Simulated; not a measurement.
# Sharvin conductance of Pd (Fm-3m), part 2 of 4

Aim: how many channels does Pd (Fm-3m) offer at the Fermi level, and how does that depend on direction?

unnamed code; plane-wave DFT, PBE, PAW files; ballistic transport by layer matching (Landauer), zero bias.

So far, lead conductance per cell (G₀): step 3 (current along the normal of (100)) 1.69.

## 4. Current along the normal of (110)

The cell is set up so that its first two vectors span the (110) plane. A perfect crystal passes every channel, so the count of right-moving states at the Fermi level is the result.

This run holds the same structure in another cell (b 2.751 → 3.890 Å, c 3.890 → 2.751 Å).

input.yaml

```yaml
crystal:
  lattice:
    - [2.7505039575, 0.0, 0.0]
    - [0.0, 3.8898, 0.0]
    - [0.0, 0.0, 2.7505039575]
  atoms:
    - { symbol: Pd, position: [0.0, 0.0, 0.0] }
    - { symbol: Pd, position: [0.5, 0.5, 0.5] }
hamiltonian:
  xc: pbe
scf:
  occupations: { method: fermi_dirac, width: 0.05 }
kpoints:
  mp_grid: { grid: [14, 10, 14] }
output:
  transmission:
    leads: [[0, 0]]
    kmesh: [30, 22]
    e_range: [-0.27, 0.27]
    de: 0.036
```

Started as:

```
dft run input.yaml --threads 4 --pin off --max-ram 14336MiB --backend cpu --events-out ev --progress --plain --runs-dir out
```

Numbers of over 12 decimals in the logs are rounded to 6 here.

What it wrote:

```text
[...]
Crystal: 2 atoms, lattice volume = 29.427 Å³
Basis set: ecut = 420 eV, 585 PW (Γ)
Bands: 22, of which v1, the nominal top of the filled ones, is band 18 counted from 1 (17 counted from 0)
Symmetry: 32 space group operations
[...]
k-points: 216 of 1960
[...]
SCF iter   1: F=—  HF=-13945.684410 eV  |F-HF|=—  |Δ(HF+E_count)|=         —  Δρ=4.01e-3  dr2=2.89e-3  ethr=1.77e-3  ⟨swp⟩=5.6  Hψ=21583  notcnv=0
[...]
SCF iter   6: F=-13945.684393 eV  HF=-13945.684393 eV  |F-HF|=3.87e-10  |Δ(HF+E_count)|=   1.45e-8  Δρ=3.06e-6  dr2=2.13e-9  ethr=1.31e-10  ⟨swp⟩=1.0  Hψ=11114  notcnv=0
SCF 1 converged in 6 iterations: F = -13945.684393 eV  dr2 = 2.13e-9
[...]
transmission: 80 of 768 steps passed
transmission: 156 of 768 steps passed
[...]
transmission: 768 of 768 steps passed
SCF converged after 6 iterations
Free energy (F): -13945.684393 eV
[...]
Internal energy: -13945.644351 eV  (E = F + TS)
E sigma→0 (E₀):  -13945.664372 eV
Entropy (-TS):   -0.040042 eV (-20.021 meV/atom)
Fermi energy:    19.884963 eV
[...]
--- Band table (eV; the first three rows and the last of 216) ---
  k-point 0: bands = [... 14 lower, 18.6471, 18.6476, 19.8292, 20.1775, 20.1775, 23.2274, 30.6465, 33.0728]
  k-point 1: bands = [... 14 lower, 18.6005, 18.6516, 19.7320, 19.7913, 20.1388, 23.7378, 30.6120, 32.4110]
  k-point 2: bands = [... 14 lower, 18.4740, 18.6873, 19.0297, 19.4696, 20.0240, 24.8711, 30.3547, 31.0844]
  k-point 215: bands = [... 14 lower, 18.5501, 18.5501, 20.1794, 20.1794, 28.8082, 28.8082, 28.8082, 28.8082]
--- Transmission ---
  basis      : 93 plane waves across, 4 finite elements along
  points     : 192, standing for a mesh of 30 x 22
[...]
crystal 0  : Pd2, at the sites [0, 0], period 2.7505 Å: whole cells are its period
[...]
filled         : 5.7 meV over the level at which it is neutral
    channels       : 2.240909e0 a spin
[...]
slowest decay  : 0.0346 /Å at (0.2333, 0.5000)
```

It took 2.1 min on 4 threads of Arm Neoverse V2, shared host; peak memory 0.38 GiB.

This step gave:

* cell area: 10.70 Å²
* ballistic conductance of the lead: 1.74e15 S/m²
* estimated errors of the lead's conductance: 0, 2.6, 1.8 % (band edges, k-mesh, distance from neutral)
* lead conductance per cell: 2.398 G₀

Per spin. The open channels, zone mean, lead by energy, zero at the Fermi level:

| energy (eV) | open channels, zone mean, lead |
| --- | --- |
| -0.270 | 3.23 |
| -0.234 | 3.30 |
| -0.198 | 3.22 |
| -0.162 | 3.28 |
| -0.126 | 3.18 |
| -0.090 | 3.07 |
| -0.054 | 2.91 |
| -0.018 | 2.51 |
| 0.018 | 2.24 |
| 0.054 | 1.99 |
| 0.090 | 1.81 |
| 0.126 | 1.66 |
| 0.162 | 1.58 |
| 0.198 | 1.36 |
| 0.234 | 1.32 |
| 0.270 | 1.06 |

Open channels over k1 and k2. At -0.0180 eV from the Fermi level (the log's summary may quote the solved energy on the other side of it).

Ten even steps from '_' (0.00) to '@' (6.00):
```
--------____..........------------------..........____------
@@----****----..........****--**--****..........----****----
@@**--++**--------++++++++--******--++++++++--------**++--**
--**----++************++....++**++....++************++----**
----**--++++**********--....++++++....--**********++++--**--
----**--++++++******------++++++++++------******++++++--**--
----------++++****--------****++****--------****++++--------
----------++++++--------------++--------------++++++--------
----------++++++++----------++++++----------++++++++--------
******----++++++++----------++++++----------++++++++----****
******----++++++++----------++++++----------++++++++----****
******----++++++++----------++++++----------++++++++----****
----------++++++++----------++++++----------++++++++--------
----------++++++--------------++--------------++++++--------
----------++++****--------****++****--------****++++--------
----**--++++++******------++++++++++------******++++++--**--
----**--++++**********--....++++++....--**********++++--**--
--**----++************++....++**++....++************++----**
@@**--++**--------++++++++--******--++++++++--------**++--**
@@----****----..........****--**--****..........----****----
--------____..........------------------..........____------
--------__________--------------------------__________------
```
Columns: k1 (b1) from -0.5 to 0.467; rows upwards: k2 (b2) from -0.5 to 0.455.

K parallel (0, 0); listed up to 1.5 Å⁻¹. The Im kz of the slowest decaying states by energy, zero at the Fermi level:

| energy (eV) | decay 1 (Å⁻¹) | decay 2 (Å⁻¹) | decay 3 (Å⁻¹) | decay 4 (Å⁻¹) |
| --- | --- | --- | --- | --- |
| -0.270 | 0.601 | 0.612 | 0.794 | 1.17 |
| -0.234 | 0.603 | 0.62 | 0.797 | 1.17 |
| -0.198 | 0.605 | 0.628 | 0.800 | 1.18 |
| -0.162 | 0.607 | 0.635 | 0.802 | 1.18 |
| -0.126 | 0.609 | 0.643 | 0.805 | 1.18 |
| -0.090 | 0.611 | 0.650 | 0.808 | 1.19 |
| -0.054 | 0.0242 | 0.613 | 0.657 | 0.810 |
| -0.018 | 0.100 | 0.615 | 0.663 | 0.813 |
| 0.018 | 0.139 | 0.617 | 0.670 | 0.815 |
| 0.054 | 0.169 | 0.619 | 0.676 | 0.817 |
| 0.090 | 0.194 | 0.621 | 0.682 | 0.820 |
| 0.126 | 0.215 | 0.623 | 0.688 | 0.822 |
| 0.162 | 0.234 | 0.624 | 0.694 | 0.824 |
| 0.198 | 0.252 | 0.626 | 0.700 | 0.826 |
| 0.234 | 0.268 | 0.628 | 0.705 | 0.829 |
| 0.270 | 0.282 | 0.630 | 0.711 | 0.831 |

The ballistic conductance of the lead is 1.7e15 S/m², 0.54 % over the 1.7e15 S/m² of the last finished run, within the error estimates, leads' steps apart, of 3.8 and 2.6 %.

## 5. Current along the normal of (111)

The cell is set up so that its first two vectors span the (111) plane. A perfect crystal passes every channel, so the count of right-moving states at the Fermi level is the result.

System of this step: Pd. The structure is cubic, space group Fm-3m (No. 225). The conventional cell has a = 3.890 Å, b = 3.890 Å, c = 3.890 Å, α = 90.00°, β = 90.00°, γ = 90.00°. Nearest to Pd lie 12 Pd at 2.75 Å. built on the (1 1 1) plane.

input.yaml

```yaml
crystal:
  lattice:
    - [2.7505039575, 0.0, 0.0]
    - [-1.3752519787, 2.3820063004, 0.0]
    - [0.0, 0.0, 6.7373312313]
  atoms:
    - { symbol: Pd, position: [0.0, 0.0, 0.0] }
    - { symbol: Pd, position: [0.3333333333, 0.6666666667, 0.3333333333] }
    - { symbol: Pd, position: [0.6666666667, 0.3333333333, 0.6666666667] }
hamiltonian:
  xc: pbe
scf:
  occupations: { method: fermi_dirac, width: 0.05 }
kpoints:
  mp_grid: { grid: [16, 16, 6] }
output:
  transmission:
    leads: [[0, 0]]
    kmesh: [34, 34]
    e_range: [-0.27, 0.27]
    de: 0.036
```

What it wrote:

```text
[...]
Crystal: 3 atoms, lattice volume = 44.141 Å³
Basis set: ecut = 420 eV, 857 PW (Γ)
Bands: 33, of which v1, the nominal top of the filled ones, is band 27 counted from 1 (26 counted from 0)
Symmetry: 36 space group operations
[...]
k-points: 162 of 1536
[...]
SCF iter   1: F=—  HF=-20918.534073 eV  |F-HF|=—  |Δ(HF+E_count)|=         —  Δρ=4.44e-3  dr2=6.42e-3  ethr=1.77e-3  ⟨swp⟩=6.0  Hψ=21975  notcnv=0  defer=7
[...]
SCF iter   6: F=-20918.533596 eV  HF=-20918.533596 eV  |F-HF|=1.78e-9  |Δ(HF+E_count)|=   3.18e-8  Δρ=5.17e-6  dr2=6.81e-9  ethr=1.85e-10  ⟨swp⟩=3.7  Hψ=11641  notcnv=0
SCF 1 converged in 6 iterations: F = -20918.533596 eV  dr2 = 6.81e-9
[...]
transmission: 144 of 1368 steps passed
transmission: 276 of 1368 steps passed
[...]
transmission: 1368 of 1368 steps passed
SCF converged after 6 iterations
Free energy (F): -20918.533596 eV
[...]
Internal energy: -20918.478261 eV  (E = F + TS)
E sigma→0 (E₀):  -20918.505929 eV
Entropy (-TS):   -0.055335 eV (-18.445 meV/atom)
Fermi energy:    19.904111 eV
[...]
--- Band table (eV; the first three rows and the last of 162) ---
  k-point 0: bands = [... 23 lower, 18.1523, 18.6549, 18.6549, 19.2658, 19.2658, 19.2658, 19.2658, 31.3447, ... 2 higher]
  k-point 1: bands = [... 23 lower, 18.6358, 18.6358, 18.9463, 18.9463, 19.2930, 19.5717, 19.5717, 29.4239, ... 2 higher]
  k-point 2: bands = [... 23 lower, 18.5960, 18.5960, 18.6997, 18.6997, 19.7901, 19.7901, 20.3831, 27.8753, ... 2 higher]
  k-point 161: bands = [... 23 lower, 18.4980, 19.7466, 19.7466, 19.8928, 25.5674, 25.5674, 27.1470, 27.7921, ... 2 higher]
--- Transmission ---
  basis      : 55 plane waves across, 12 finite elements along
  points     : 114, standing for a mesh of 34 x 34
[...]
crystal 0  : Pd3, at the sites [0, 0], period 6.7373 Å: whole cells are its period
[...]
filled         : 19.1 meV over the level at which it is neutral
    channels       : 1.303633e0 a spin
[...]
slowest decay  : 0.0373 /Å at (0.3235, 0.2941)
```

The job ended after 51 s (4 threads; peak memory 0.43 GiB; 2.2 min of CPU time).

Numbers from this step:

- free energy: -20918.5336 eV
- energy at zero smearing: -20918.5059 eV
- Fermi energy: 19.90 eV
- cell area: 6.552 Å²
- ballistic conductance of the lead: 1.68e15 S/m²
- estimated errors of the lead's conductance: 0, 2.1, 6.8 % (band edges, k-mesh, distance from neutral)
- lead conductance per cell: 1.420 G₀

Per spin. Table of open channels, zone mean, lead by energy, zero at the Fermi level:

| energy (eV) | open channels, zone mean, lead |
| --- | --- |
| -0.270 | 1.86 |
| -0.234 | 1.93 |
| -0.198 | 1.94 |
| -0.162 | 1.94 |
| -0.126 | 1.93 |
| -0.090 | 1.92 |
| -0.054 | 1.79 |
| -0.018 | 1.47 |
| 0.018 | 1.30 |
| 0.054 | 1.16 |
| 0.090 | 1.08 |
| 0.126 | 0.946 |
| 0.162 | 0.878 |
| 0.198 | 0.857 |
| 0.234 | 0.738 |
| 0.270 | 0.587 |

Open channels over k1 and k2. At -0.0180 eV from the Fermi level (the log's summary may quote the solved energy on the other side of it).

Ten even steps from '_' (0.00) to '@' (3.00), each cell a mean:
```
++****==--++++++##@@####++++----******++--------++**##++**--------++
--==****--------++++++++--------==****----------++**----==++++------
**==----**%%**================****%%==----**==--++**--......++**----
****----**##******============****##**++--==**++++**--::____--==++++
******----**********----------++********==----%%******----..------%%
**%%@@----**--********----------********--++--==%%@@##****++****++##
****@@----**------==****++------******------==++--**%%****--====--==
****==----**----------++++==------**++----------++====--++**==------
====------**--------------==------==--------------==++----====------
======--********========--------------------======********==--====**
******++**%%************++++--------------++**************%%++******
++**++++--++********++++++--------------------++++++++********--++++
--==--------====**==----------------------------------====**==------
**------++**==----++==----------==**------++====----------**------**
**--------==**++%%====++--------****++------****++--------**----%%**
****==****==******@@**--++==--==******--------++****====--**----@@%%
**%%------------%%####%%----++********------------**********----%%##
****++----__..----******++----**********----------==********++----**
**----**==____..--**==--++**----++%%****++++++++++++++++**%%**----++
==----==**++------****----==----++**====----------------======++++--
====--------**==++**==--------==******----====%%%%@@%%======--++****
****----++++****##****++++++--==******----********##********++--==**
```
Columns: k1 (b1) from -0.5 to 0.471; rows upwards: k2 (b2) from -0.5 to 0.471.

K parallel (0, 0); listed up to 1.5 Å⁻¹. Table of Im kz of the slowest decaying states by energy, zero at the Fermi level:

| energy (eV) | decay 1 (Å⁻¹) | decay 2 (Å⁻¹) | decay 3 (Å⁻¹) |
| --- | --- | --- | --- |
| -0.270 | 0.716 | 0.800 | - |
| -0.234 | 0.725 | 0.803 | - |
| -0.198 | 0.733 | 0.806 | - |
| -0.162 | 0.741 | 0.809 | - |
| -0.126 | 0.748 | 0.811 | - |
| -0.090 | 0.756 | 0.814 | - |
| -0.054 | 0.763 | 0.817 | - |
| -0.018 | 0.0719 | 0.770 | 0.819 |
| 0.018 | 0.125 | 0.777 | 0.822 |
| 0.054 | 0.162 | 0.784 | 0.824 |
| 0.090 | 0.191 | 0.790 | 0.826 |
| 0.126 | 0.215 | 0.796 | 0.829 |
| 0.162 | 0.237 | 0.803 | 0.831 |
| 0.198 | 0.257 | 0.809 | 0.833 |
| 0.234 | 0.275 | 0.815 | 0.836 |
| 0.270 | 0.291 | 0.820 | 0.838 |

The ballistic conductance of the lead is 1.7e15 S/m², 3.3 % under the 1.7e15 S/m² of the last finished run, within the error estimates, leads' steps apart, of 2.6 and 6.8 %.

[end of part 2 of 4]

[Logs are printed without paths, hosts, clocks, repeated set-up lines and the standing remarks that a program may print on its own settings, such as how far it seeks lower states.]

[Hosts, paths, dates, database ids (printed as entryN), source tags and the programs' standing remarks are cut or masked in the printed files.]
